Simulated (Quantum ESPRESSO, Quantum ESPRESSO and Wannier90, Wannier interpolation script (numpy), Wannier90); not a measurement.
# Ta: Hall response at cheaper and tighter settings

Cheaper and tighter settings are run for Ta. Which results move, and what do they cost?

Program: Quantum ESPRESSO and Wannier90. Level of theory: PBE, plane waves, spinors with spin–orbit coupling; Wannier interpolation. Results are calculated unless marked as measured.

**1. The structure**

Symmetry: Im-3m, No. 229, cubic system. The conventional cell has a = 3.303 Å, b = 3.303 Å, c = 3.303 Å, α = 90.00°, β = 90.00°, γ = 90.00°. Ta has 8 Ta at 2.86 Å nearest.

The cell is taken from the Crystallography Open Database. 

**2. SCF on spinors, Quantum ESPRESSO**

Without spin–orbit coupling the spin Hall conductivity of a non-magnetic crystal vanishes, so the run uses two-component states. It also sets the energy scale for the windows of the Wannier step.

Contents of scf.in:

```
&control
  calculation = 'scf', prefix = 'w', outdir = './tmp', pseudo_dir = './pseudo'
/
&system
  ibrav = 0, nat = 1, ntyp = 1
  ecutwfc = 44
  occupations = 'smearing', smearing = 'fd', degauss = 0.003675
  nbnd = 29
  noncolin = .true., lspinorb = .true.
/
&electrons
  conv_thr = 1e-09, mixing_beta = 0.4, mixing_mode = 'plain', electron_maxstep = 100
/
CELL_PARAMETERS angstrom
 -1.65128000 1.65128000 1.65128000
 1.65128000 -1.65128000 1.65128000
 1.65128000 1.65128000 -1.65128000
ATOMIC_SPECIES
 Ta 1.0 Ta.upf
ATOMIC_POSITIONS crystal
 Ta 0.00000000 0.00000000 0.00000000
K_POINTS automatic
 7 7 7 0 0 0
```

On the command line:

```sh
> OMP_NUM_THREADS=1 mpirun -n 4 pw.x -nk 4 -in scf.in > scf.out
```

Log:

```text
[excerpt: banner, timings and solver notes left out]
Program PWSCF v.7.5 starts
     bravais-lattice index     =            0
     lattice parameter (alat)  =       5.4048  a.u.
     unit-cell volume          =     121.5399 (a.u.)^3
     number of atoms/cell      =            1
     number of atomic types    =            1
     number of electrons       =        13.00
     number of Kohn-Sham states=           29
[...]
Called by electrons:
     Called by c_bands:
     Called by *egterg:
     Called by h_psi:
                                        0.00s GPU  (     149 calls)
     General routines
     Parallel routines
=------------------------------------------------------------------------------=
   JOB DONE.
=------------------------------------------------------------------------------=
=------------------------------------------------------------------------------=
   JOB DONE.
=------------------------------------------------------------------------------=
[key lines of the parts left out:]
!    total energy              =    -130.46706248 Ry
the Fermi energy is    18.2769 ev
convergence has been achieved in   6 iterations
```

Wall time 2.6 s (4 MPI ranks of Arm Neoverse V2, shared host); 10 s of CPU time.

Read from the output:

```yaml
fermi_energy: 18.28 eV
```

The run, held to time reversal, converged; its Fermi energy lies at 18.28 eV on this program's zero.

**3. Non-self-consistent run**

This interface needs every point of a uniform mesh, without symmetry, and many empty states for the outer window.

Contents of nscf.in:

```
&control
  calculation = 'nscf', prefix = 'w', outdir = './tmp', pseudo_dir = './pseudo', verbosity = 'low'
/
&system
  ibrav = 0, nat = 1, ntyp = 1
  ecutwfc = 44
  occupations = 'smearing', smearing = 'fd', degauss = 0.003675
  nbnd = 46
  noncolin = .true., lspinorb = .true.
  nosym = .true., noinv = .true.
/
&electrons
  conv_thr = 1e-09, mixing_beta = 0.4, mixing_mode = 'plain', electron_maxstep = 100, diago_full_acc = .true.
/
CELL_PARAMETERS angstrom
 -1.65128000 1.65128000 1.65128000
 1.65128000 -1.65128000 1.65128000
 1.65128000 1.65128000 -1.65128000
ATOMIC_SPECIES
 Ta 1.0 Ta.upf
ATOMIC_POSITIONS crystal
 Ta 0.00000000 0.00000000 0.00000000
K_POINTS crystal
125
 0.0000000000 0.0000000000 0.0000000000 0.00800000
 0.0000000000 0.0000000000 0.2000000000 0.00800000
 0.0000000000 0.0000000000 0.4000000000 0.00800000
 ... (the rest of the uniform mesh)
```

On the command line:

```sh
> OMP_NUM_THREADS=1 mpirun -n 4 pw.x -nk 4 -in nscf.in > nscf.out
```

Log:

```text
[excerpt: banner, timings and solver notes left out]
[banner, memory and clock lines left out]
     bravais-lattice index     =            0
     lattice parameter (alat)  =       5.4048  a.u.
     unit-cell volume          =     121.5399 (a.u.)^3
     number of atoms/cell      =            1
     number of atomic types    =            1
     number of electrons       =        13.00
     number of Kohn-Sham states=           46
     kinetic-energy cutoff     =      44.0000  Ry
     charge density cutoff     =     176.0000  Ry
[...]
Dense  grid:     4753 G-vectors     FFT dimensions: (  24,  24,  24)
     The potential is recalculated from file :
     ./tmp/w.save/charge-density
     Starting wfcs are   20 randomized atomic wfcs +   26 random wfcs
     Band Structure Calculation
     End of band structure calculation
     Number of k-points >= 100: set verbosity='high' to print the bands.
     the Fermi energy is    18.5748 ev
     (compare with:    18.2769 eV, computed in scf)
     XML data file, pseudopotentials, collected wavefunctions
                                        0.00s GPU  (    1182 calls)
                                        0.00s GPU  (    1182 calls)
```

Run time: 23 s. Hardware: 4 MPI ranks.

**4. Overlaps, projections and spin matrices**

Overlaps between neighbouring points give spreads and the position operator; the spin matrices serve the spin current.

Contents of pw2wan.in:

```
&inputpp
  outdir = './tmp', prefix = 'w', seedname = 'w'
  write_mmn = .true., write_amn = .true., write_spn = .true., spn_formatted = .true.
/
```

On the command line:

```sh
> OMP_NUM_THREADS=1 mpirun -n 4 pw2wannier90.x -in pw2wan.in > pw2wannier90.out
```

Log:

```text
[excerpt: banner, timings and solver notes left out]
[banner, memory and clock lines left out]
     Reading nscf_save data
     ./tmp/w.save/
     IMPORTANT: XC functional enforced from input :
     Exchange-correlation= PBE
                           (   1   4   3   4   0   0   0)
     Any further DFT definition will be discarded
     Please, verify this is what you really want
     Reading collected, re-writing distributed wavefunctions
      Spin CASE ( non-collinear )
  Wannier mode is: standalone
  -----------------
  *** Reading nnkp
  -----------------
[...]
0.000000    0.000000    0.000000  1  1  1    1.000000
[... cut ...]
  *** Compute  A projections
  Number of local k points =      125
  AMN calculated
  ---------------
  *** Compute  M
  ---------------
  Number of local k points =      125
  MMN calculated
  ------------------
  *** Compute  Spin
  ------------------
  Number of local k points =      125
  SPIN calculated
  *** Orbital terms are not computed
  *** SHC terms are not computed
  ----------------
  *** Write bands
  ----------------
  *** Plot info is not printed
  *** Parity info is not printed
  ------------
  *** Stop pp
  ------------
     Internal routines:
     Internal routines:
```

The job ended after 8.5 s (4 MPI ranks; 34 s of CPU time).

**5. Wannier90**

The subspace is chosen for smoothness across the zone with the frozen states kept; with no localisation steps the functions are the projections of the trial orbitals on that subspace.

Contents of w.win:

```
num_wann = 18
num_bands = 38
exclude_bands = 1-8
dis_win_max = 58.52
dis_froz_max = 20.28
dis_num_iter = 100
dis_conv_tol = 1e-7
dis_mix_ratio = 0.8
num_iter = 0
conv_tol = 1e-6
conv_window = 4
num_print_cycles = 50
guiding_centres = true
spinors = true
spn_formatted = true
write_u_matrices = true
begin projections
f=0.000000,0.000000,0.000000:s;p;d
end projections
begin unit_cell_cart
ang
 -1.65128000 1.65128000 1.65128000
 1.65128000 -1.65128000 1.65128000
 1.65128000 1.65128000 -1.65128000
end unit_cell_cart
begin atoms_frac
Ta 0.00000000 0.00000000 0.00000000
end atoms_frac
mp_grid = 5 5 5
begin kpoints
 0.0000000000 0.0000000000 0.0000000000
 0.0000000000 0.0000000000 0.2000000000
 0.0000000000 0.0000000000 0.4000000000
 ... (the rest of the uniform mesh)
end kpoints
```

On the command line:

```sh
> OMP_NUM_THREADS=1 mpirun -n 4 wannier90.x w > wannier90.out
```

Log:

```text
[excerpt: banners, tables of k-points and intermediate centres left out]
                                    SYSTEM
                                    ------
                              Lattice Vectors (Ang)
                    a_1    -1.651280   1.651280   1.651280
                    a_2     1.651280  -1.651280   1.651280
                    a_3     1.651280   1.651280  -1.651280
                   Unit Cell Volume:      18.01035  (Ang^3)
                        Reciprocal-Space Vectors (Ang^-1)
                    b_1    -0.000000   1.902520   1.902520
[...]
 All done: wannier90 exiting
```

Read from the output:

* gauge-invariant spread: 17.22 Å²
* diagonal spread: 0.002430 Å²
* off-diagonal spread: 12.11 Å²
* total spread: 29.33 Å²

Interpolated by postw90 (geninterp) along a path through the zone, the model misses the run's bands near the Fermi energy by 44 meV r.m.s. (134 meV at most).

**6. Berry-phase sums**

Now the model is summed over the zone. Several meshes show the convergence; the finer ones use the symmetry of the state to skip equivalent points.

A script takes Wannier90's subspace and gauge as they are, with no iterations of its own, and reads the exact spin matrices. Pairs of states closer than 0.02 eV are damped in the spin and orbital sums (the key broadening serves the optics alone). Meshes are rounded to multiples of the Wannier mesh, and the results are averaged over the point group, which imposes its zeros and equalities. 

Contents of berry.in:

```
seed = w
model = wannier90
reduce_mesh = true
fermi_energy = 18.27694
temperature = 300
threads = 4
electrons = 5
meshes = 40 40 40  90 90 90  135 135 135
outer_window = 10.36 58.52
frozen_window = 10.36 20.28
broadening = 0.1
```

On the command line:

```sh
> python berry.py berry.in
```

Log:

```text
Wannier interpolation of Berry-phase quantities

 bands 38, functions 18, k-points 125 (5 5 5), neighbours 12
 states in the outer window: 34 to 36; frozen: 4 to 8
 subspace: Omega_I = 17.2178 A^2 [...]; least singular value of the projections 3.56e-02; [...]; share on the trial orbitals 0.9608
 total spread 29.3288 A^2
   n      centre (A)                     spread (A^2)
   1    0.0000    0.0000    0.0000     2.0935
   2    0.0000    0.0000    0.0000     2.0935
   3    0.0000    0.0000    0.0000     2.2643
   4    0.0000    0.0000    0.0000     2.2643
   5    0.0000    0.0000    0.0000     2.2644
   6    0.0000    0.0000    0.0000     2.2644
[...]
sums are averaged over 96 operations of the point group (48 with time reversal)
 Fermi level of the model for 5 electrons at 300 K: 18.4346 eV (+158 meV from the typed one)
 model ready after 3 s

 anomalous Hall conductivity at the Fermi level (S/cm)
   mesh            T = 0: yz          zx          xy    |  T: yz          zx          xy       seconds   points summed
   40   40   40          0.0         0.0         0.0  |         0.0         0.0         0.0       7.7     64000
   90   90   90          0.0         0.0         0.0  |         0.0         0.0         0.0       3.1     24375
  135  135  135          0.0         0.0         0.0  |         0.0         0.0         0.0       8.3     70000
 mesh 40 40 40: spin Hall z:xy x:yz y:zx    -133.5    -133.5    -133.5; orbital    4019.8    4019.8    4019.8; Nernst   0.000   0.000   0.000
 mesh 90 90 90: spin Hall z:xy x:yz y:zx    -133.9    -133.9    -133.9; orbital    4020.1    4020.1    4020.1; Nernst   0.000   0.000   0.000
 mesh 135 135 135: spin Hall z:xy x:yz y:zx    -133.7    -133.7    -133.7; orbital    4020.1    4020.1    4020.1; Nernst   0.000   0.000   0.000
 largest part removed by the averaging on the shifted mesh 40 40 40 (noise of model and mesh): ahc 0, shc 5, ohc 37

 at the Fermi level, T = 300 K: states below 5.000, density of states 1.289 /eV a cell
[...]
plasma energies xx yy zz (eV):    8.848    8.848    8.848
[...]
spin Hall conductivity ((hbar/e) S/cm); rows current, columns field
   x         0.0        0.0        0.0
             0.0        0.0     -133.7
             0.0      133.7        0.0
   y         0.0        0.0      133.7
             0.0        0.0        0.0
          -133.7        0.0        0.0
   z         0.0     -133.7        0.0
           133.7        0.0        0.0
             0.0        0.0        0.0
 orbital (atom-centred) Hall conductivity ((hbar/e) S/cm); rows current, columns field
   x         0.0        0.0        0.0
             0.0        0.0     4020.1
             0.0    -4020.1        0.0
   y         0.0        0.0    -4020.1
             0.0        0.0        0.0
          4020.1        0.0        0.0
   z         0.0     4020.1        0.0
         -4020.1        0.0        0.0
             0.0        0.0        0.0
[...]
done after 22 s
```

Run time: 22 s. Hardware: 4 threads; peak memory 0.22 GiB.

Counting electrons on the dense mesh moves the Fermi energy by +158 meV from the typed one; the mesh and smearing of the self-consistent run and the miss of the model all enter. All sums of the script use the moved value.

The model follows the run's bands within 1.5 eV of the Fermi energy to 44 meV r.m.s. and 134 meV at worst, inside the 50 and 400 meV that were set as limits.

On the meshes from coarse to fine the spin Hall component z:xy at 300 K reads -134, -134 and -134 (hbar/e) S/cm. The last step changes it by under 1 %, so at the Fermi energy the sum has settled for this model.

T = 300 K, mesh [135, 135, 135]. Table of spin Hall conductivity, z:xy = x:yz = y:zx by shift of the Fermi energy, zero at the neutral filling:

shift of the Fermi energy (eV), spin Hall conductivity, z:xy = x:yz = y:zx ((hbar/e) S/cm) and a bar from the least value:
```
    -1.50        602 ##############################
    -1.40        520 #############################
    -1.35        400 ##########################
    -1.25        137 #####################
    -1.20         18 ###################
    -1.10       -196 ###############
    -1.00       -331 #############
    -0.95       -370 ############
    -0.85       -404 ############
    -0.75       -404 ############
    -0.70       -410 ###########
    -0.60       -465 ##########
    -0.55       -493 ##########
    -0.45       -450 ###########
    -0.35       -258 ##############
    -0.30       -189 ################
    -0.20       -131 #################
    -0.10       -122 #################
    -0.05       -126 #################
     0.00       -134 #################
     0.05       -145 ################
     0.10       -161 ################
     0.20       -206 ###############
     0.30       -272 ##############
     0.35       -315 #############
     0.45       -427 ###########
     0.55       -591 ########
     0.60       -689 ######
     0.70       -831 ####
     0.75       -868 ###
     0.85       -937 ##
     0.95      -1000 #
     1.00      -1026 
     1.10      -1036 
     1.20      -1003 #
     1.25       -985 #
     1.35       -952 ##
     1.40       -938 ##
     1.50       -913 ##
```

**7. SCF on spinors, Quantum ESPRESSO**

The chain is run anew with the cutoff, the self-consistent mesh, the Wannier mesh and the top of the frozen window raised together, so their effects aren't told apart.

Changes to scf.in since step 2:

```diff
@@ -5,3 +5,3 @@
   ibrav = 0, nat = 1, ntyp = 1
-  ecutwfc = 44
+  ecutwfc = 49
   occupations = 'smearing', smearing = 'fd', degauss = 0.003675
@@ -22,2 +22,2 @@
 K_POINTS automatic
- 7 7 7 0 0 0
+ 9 9 9 0 0 0
```

On the command line:

```sh
> OMP_NUM_THREADS=1 mpirun -n 4 pw.x -nk 4 -in scf.in > scf.out
```

Log:

```text
[excerpt: banner, timings and solver notes left out]
[banner, memory and clock lines left out]
     bravais-lattice index     =            0
     lattice parameter (alat)  =       5.4048  a.u.
     unit-cell volume          =     121.5399 (a.u.)^3
     number of atoms/cell      =            1
     number of atomic types    =            1
     number of electrons       =        13.00
     number of Kohn-Sham states=           29
[...]
The total energy is F=E-TS. E is the sum of the following terms:
     one-electron contribution =     -16.90392184 Ry
     hartree contribution      =      14.69239769 Ry
     xc contribution           =     -29.70553133 Ry
     ewald contribution        =     -98.54782349 Ry
     convergence has been achieved in   8 iterations
     XML data file, charge density, pseudopotentials, collected wavefunctions
                                        0.00s GPU  (     324 calls)
                                        0.00s GPU  (     324 calls)
[key lines of the parts left out:]
!    total energy              =    -130.46624259 Ry
the Fermi energy is    18.4882 ev
```

The job ended after 5.3 s (4 MPI ranks).

Numbers from this step:

```yaml
fermi_energy: 18.49 eV
```

The run, held to time reversal, converged; its Fermi energy lies at 18.49 eV on this program's zero.

Against the run before, the free energy moves by 11 meV an atom.

**8. Wannier90**

Wannier90 is run for this member, with no localisation steps.

Changes to w.win since step 5:

```diff
@@ -3,4 +3,4 @@
 exclude_bands = 1-8
-dis_win_max = 58.52
-dis_froz_max = 20.28
+dis_win_max = 58.65
+dis_froz_max = 21.49
 dis_num_iter = 100
@@ -28,7 +28,7 @@
 end atoms_frac
-mp_grid = 5 5 5
+mp_grid = 6 6 6
 begin kpoints
  0.0000000000 0.0000000000 0.0000000000
- 0.0000000000 0.0000000000 0.2000000000
- 0.0000000000 0.0000000000 0.4000000000
+ 0.0000000000 0.0000000000 0.1666666667
+ 0.0000000000 0.0000000000 0.3333333333
  ... (the rest of the uniform mesh)
```

On the command line:

```sh
> OMP_NUM_THREADS=1 mpirun -n 4 wannier90.x w > wannier90.out
```

Log:

```text
[excerpt: banners, tables of k-points and intermediate centres left out]
                                    SYSTEM
                                    ------
                              Lattice Vectors (Ang)
                    a_1    -1.651280   1.651280   1.651280
                    a_2     1.651280  -1.651280   1.651280
                    a_3     1.651280   1.651280  -1.651280
                   Unit Cell Volume:      18.01035  (Ang^3)
                        Reciprocal-Space Vectors (Ang^-1)
                    b_1    -0.000000   1.902520   1.902520
[...]
 All done: wannier90 exiting
```

Numbers from this step:

* gauge-invariant spread: 17.96 Å²
* diagonal spread: 0.003705 Å²
* off-diagonal spread: 12.87 Å²
* total spread: 30.83 Å²

Interpolated by postw90 (geninterp) along a path through the zone, the model misses the run's bands near the Fermi energy by 18 meV r.m.s. (58 meV at most).

[end of part 1 of 2]

[Logs and program files are shortened in this print: banners, set-up blocks, solver, clock and traceback lines can be left out without a mark of their own.]

[Logs are printed without paths, hosts, clocks, repeated set-up lines and the standing remarks that a program may print on its own settings, such as how far it seeks lower states.]

[Hosts, paths, dates, database ids (printed as entryN), source tags and the programs' standing remarks are cut or masked in the printed files.]

[Where a cell is said to come from a database of computed structures, the database is the Materials Project.]

[Lattice constants of own cells that a recipe calls measured were typed without a cited source.]
